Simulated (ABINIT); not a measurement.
Two runs on La2O3 (P-3m1).

```cif
data_structure
_symmetry_space_group_name_H-M 'P 1'
_symmetry_Int_Tables_number 1
_cell_length_a 3.9308
_cell_length_b 3.9308
_cell_length_c 6.1120
_cell_angle_alpha 90.000
_cell_angle_beta 90.000
_cell_angle_gamma 120.000
_cell_volume 81.78
loop_
_atom_site_label
_atom_site_type_symbol
_atom_site_fract_x
_atom_site_fract_y
_atom_site_fract_z
_atom_site_occupancy
La1 La 0.66667 0.33333 0.75376 1
La2 La 0.33333 0.66667 0.24624 1
O3 O 0.66667 0.33333 0.35411 1
O4 O 0.33333 0.66667 0.64589 1
O5 O 0.00000 0.00000 0.00000 1
```

The cell and positions are those that the Materials Project relaxed with its own functionals (PBE, PBE+U or r2SCAN), kept fixed. Spin-orbit coupling is left out unless a run names it.

The first (ABINIT, G0W0 on PBE, norm-conserving files, 3×3×2 mesh, 119 bands, screening to 130.6 eV, Godby-Needs plasmon pole) moved the gap on the mesh from 3.94 eV to 5.09 eV.

What gap does the second give (ABINIT, evGW0 on PBE, norm-conserving files, 3×3×2 mesh, 119 bands, screening to 130.6 eV, Godby-Needs plasmon pole, carried to self-consistency)?

5.24 eV, that is +0.15 eV from the first. Updating the levels in G widens the gap a little.

A denser mesh or path gives a starting gap of 3.85 eV: the GW mesh misses a band edge, so its gaps are not the fundamental one.

The 3×3×2 mesh is coarse for this cell, which bears on the long-range parts of exchange and screening.

Wall times in the study that this comes from, which may hold more runs than are used here (ABINIT, PBE, La2O3, 5 atoms, cutoff 50 Ha), all on 4 MPI ranks of Arm Neoverse V1, shared host:

| run | k-mesh | bands | screening cutoff | frequencies | runs | wall time |
| --- | --- | --- | --- | --- | --- | --- |
| SCF | 6×6×4 | – | – | – | 1 | 2.9 min |
| states at fixed density | 3×3×2 | 129 | – | – | 1 | 84 s |
| screening | 3×3×2 | 119 | 4.8 Ha | plasmon pole | 1 | 49 s |
| G0W0 self-energy | 3×3×2 | 119 | 4.8 Ha | plasmon pole | 1 | 20 s |
| evGW0 self-energy, one cycle | 3×3×2 | 119 | 4.8 Ha | plasmon pole | 3 | 96 s each |

Each time is that of one step. Some steps read the files of earlier runs, which need not all be listed here.

[Paths, hosts, dates, memory and timing lines, banners, echoed tables and standing remarks are left out of the program output.]

[Logs are printed without paths, hosts, clocks, repeated set-up lines and the standing remarks that a program may print on its own settings, such as how far it seeks lower states.]

[Runs of the session that timed out or met a known fault of the program may be left out.]

[Hosts, paths, dates, database ids (printed as entryN), source tags and the programs' standing remarks are cut or masked in the printed files.]

[G0W0 gaps are taken among the corrected bands and points alone; a level outside them can change the order at an edge.]

[Where the unnamed code stands beside ABINIT at settings called matched, ABINIT's density can come from a denser mesh and the files from another edition; pairs whose starting gaps differed by over 0.03 eV were left out, so agreement reads better than it is.]
